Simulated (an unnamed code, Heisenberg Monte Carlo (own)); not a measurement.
# CoTe2 (Mattagamite): checking a spin model with pencil and paper

Given the computed couplings of CoTe2 (Mattagamite), work out by hand what they imply, and check the program's own numbers.

Main program and level: unnamed code; PBE with U = 3.5 eV on Co d; plane-wave spin-polarised DFT, collinear, PAW, exchange couplings from one run's states; PAW set soft_1.

The database entry behind the starting cell is an old determination (1938), so it need not match the best structure at ambient conditions.

### 1. The structure

Symmetry: Pnnm, No. 58, orthorhombic system. Conventional cell: a = 5.301 Å, b = 6.298 Å, c = 3.882 Å, α = 90.00°, β = 90.00°, γ = 90.00°. Nearest to Co lie 6 Te at 2.55 to 2.60 Å. Nearest to Te lie 3 Co at 2.55 to 2.60 Å and 1 Te at 2.92 Å. Farther neighbours and most contacts between anions are not listed.

### 2. The couplings

The input, input.yaml:

```yaml
crystal:
  lattice:
    - [5.301, 0.0, 0.0]
    - [0.0, 6.298, 0.0]
    - [0.0, 0.0, 3.882]
  atoms:
    - { symbol: Co, position: [0.0, 0.0, 0.0], spin: 1.3 }
    - { symbol: Co, position: [0.5, 0.5, 0.5], spin: 1.3 }
    - { symbol: Te, position: [0.22, 0.36, 0.0] }
    - { symbol: Te, position: [0.28, 0.86, 0.5] }
    - { symbol: Te, position: [0.78, 0.64, 0.0] }
    - { symbol: Te, position: [0.72, 0.14, 0.5] }
magnetization:
  spin_polarized: true
kpoints:
  mp_grid: { grid: [6, 6, 6] }
  band_path:
    path:
      - [0.0, 0.0, 0.0]
      - [0.5, 0.0, 0.0]
      - [0.5, 0.5, 0.0]
      - [0.0, 0.5, 0.0]
      - [0.0, 0.0, 0.0]
      - [0.0, 0.0, 0.5]
      - [0.5, 0.0, 0.5]
    npoints: 11
hamiltonian:
  xc: pbe
  hubbard:
    sites: [{ species: Co, l: d, u_eff: 3.5, starting_ns: occupation_matrices }]
    projectors: ortho-atomic
  pseudopotentials: { kind: paw, paw: { folder: soft_1 } }
scf:
  occupations: { method: fermi_dirac, width: 0.05 }
  lower_state_search: "off"
output:
  write_bands: true
  eigenstates:
    nscf_kmesh: { grid: [6, 6, 10] }
    top_band: c98
    exchange_couplings: { magnetic: [{ species: Co }] }
checkpoint:
  read: ground.run
```

Command:

```sh
dft run input.yaml --threads 4 --pin off --max-ram 15360MiB --backend cpu --events-out ev --progress --plain --runs-dir out
```

Numbers of over 12 decimals in the logs are rounded to 6 here.

The program printed:

```text
[...]
k-point 1 ↑: bands = [... 45 lower, 10.4228, 10.9635, 12.1080, 12.2684, 13.2640, 13.6979, 14.7182, 15.0694, ... 8 higher]
  k-point 2 ↑: bands = [... 45 lower, 10.8930, 11.0839, 11.1424, 12.0682, 12.4743, 12.8713, 13.7564, 14.1757, ... 8 higher]
  k-point 63 ↓: bands = [... 45 lower, 11.4412, 11.7315, 11.7315, 13.9977, 13.9977, 15.4795, 15.4795, 15.9477, ... 8 higher]
Occupation matrices written to <dir>
[key lines of the parts left out:]
SCF converged after 18 iterations
Magnetization: 2.0007 μB (50.0004 up, 47.9996 down)
Free energy (F): -38169.514433 eV
Fermi energy:    13.388436 eV
```

Run time: 31 min. Hardware: 4 threads of Arm Neoverse V1, shared host; peak memory 3.3 GiB.

This run about the ferromagnetic state, at constrained moments, gave the couplings below. The convention is E = −Σ J_ij e_i·e_j over ordered pairs of unit vectors, so every pair counts twice and J > 0 favours parallel moments. The Co atoms that carry the moments see the same couplings, so one of them stands for all; s is +1 for neighbours whose moment is parallel in this state and −1 for opposed ones.

```
distance (Å)  neighbours z   s  J (meV)
        3.88             2  +1     6.05
        4.55             8  +1     6.31
        5.30             2  +1    0.436
        6.30             2  +1    0.509
        6.57             4  +1     1.67
        7.13             8  +1    0.359
        7.40             4  +1     1.67
        7.76             2  +1     3.19
        8.23             2  +1     2.16
        8.23             2  +1   0.0649
        8.77             8  +1   0.0282
        9.10             4  +1    0.102
        9.10             4  +1    0.242
```

Shells beyond 9.10 Å are left out: from this cut on the running sum stays, over the next shells, within 2.5 % of the sum out to 11.4 Å, so closeness to the program's value is partly built in; the exercise shows the formula.

### 3. Mean-field temperature

Replace the neighbours of one spin by their thermal mean, ⟨e_j⟩ = s_j m ẑ. Since each pair enters the energy twice, the spin feels E = −h e_z with h = 2 J₀ m and J₀ = Σ z s J. A classical unit vector in this field has m = L(h/k_BT), and the Langevin function starts as L(x) ≈ x/3. A solution with m ≠ 0 first appears where 2 J₀/(3 k_BT) = 1.

| distance (Å) | z × s × J | term (meV) | running J₀ (meV) | 2 J₀/3k_B (K) |
| --- | --- | --- | --- | --- |
| 3.88 | 2 × (+1) × (6.05) | 12.1 | 12.1 | 93.6 |
| 4.55 | 8 × (+1) × (6.31) | 50.5 | 62.6 | 484 |
| 5.30 | 2 × (+1) × (0.436) | 0.872 | 63.5 | 491 |
| 6.30 | 2 × (+1) × (0.509) | 1.02 | 64.5 | 499 |
| 6.57 | 4 × (+1) × (1.67) | 6.68 | 71.2 | 550 |
| 7.13 | 8 × (+1) × (0.359) | 2.87 | 74.0 | 573 |
| 7.40 | 4 × (+1) × (1.67) | 6.68 | 80.7 | 624 |
| 7.76 | 2 × (+1) × (3.19) | 6.38 | 87.1 | 674 |
| 8.23 | 2 × (+1) × (2.16) | 4.32 | 91.4 | 707 |
| 8.23 | 2 × (+1) × (0.0649) | 0.130 | 91.5 | 708 |
| 8.77 | 8 × (+1) × (0.0282) | 0.226 | 91.8 | 710 |
| 9.10 | 4 × (+1) × (0.102) | 0.408 | 92.2 | 713 |
| 9.10 | 4 × (+1) × (0.242) | 0.968 | 93.1 | 721 |

With k_B = 0.08617 meV/K: T = 2 × 93.13 / (3 × 0.08617) = 721 K. The program, summing all shells, gives 751 K.

### 4. A check against total energies

The energy of a collinear order is −Σ z s J a spin, with the signs s of that order. Summed by program over every pair out to 11.4 Å, against the free energies of self-consistent runs at a smearing of 0.05 eV (meV a magnetic atom, above «ferro ++»; q in fractions of the reciprocal vectors of the smallest cell):

| typed order | from the couplings | self-consistent | largest moment (μB) |
| --- | --- | --- | --- |
| antiferro q=(1/2,0,0) +−+− | 81.5 | 96.2 | 1.22 |
| antiferro q=(1/2,1/2,1/2) +−+− | 86.0 | 104 | 1.25 |
| antiferro q=(1/2,1/2,0) +−+− | 85.9 | 114 | 1.28 |
| antiferro q=(1/2,0,1/2) +−+− | 103 | 121 | 1.26 |
| antiferro +− | 111 | 141 | 1.22 |

### 5. Summary of results

```json
{"J₀ from the table": "93.1 meV", "mean-field temperature by hand": "721 K", "mean-field temperature of the program": "751 K"}
```

**Reading.** The table gives J₀ = 93.1 meV and a mean-field temperature of 721 K, 4.1 % from the program's value. Summed by distance, the neighbours at 4.55 Å support the order most, with 50.5 meV. The couplings miss the energies of the other orders by up to 25 %; leaving out the last 1 Å of pairs moves the sums by up to 1.27 meV. Fluctuations lower the estimate: 644 K by Tyablikov, 593 K by Monte Carlo (own code), smoothed heat-capacity peak and 651 K by its susceptibility peak, against 751 K in mean field.

Caveats: This exercise is set only for crystals whose listed pairs give the program's mean-field value within 4 %, so that agreement is no test of the method. Temperatures are for classical spins of fixed length. The cell is a database entry; whether it is the phase that this substance takes at low temperature was not checked, so the results belong to this structure alone. The program's own search for lower states was off in the run that this rests on. This state has no gap, for one spin at least. Whether the real crystal is a metal was not checked: correlation or a distortion that this level or cell lacks can open a gap in such compounds, and a U can create order in a metal.

[Logs and program files are shortened in this print: banners, set-up blocks, solver, clock and traceback lines can be left out without a mark of their own.]

[Logs are printed without paths, hosts, clocks, repeated set-up lines and the standing remarks that a program may print on its own settings, such as how far it seeks lower states.]

[Hosts, paths, dates, database ids (printed as entryN), source tags and the programs' standing remarks are cut or masked in the printed files.]

[Where a cell is said to come from a database of computed structures, the database is the Materials Project.]
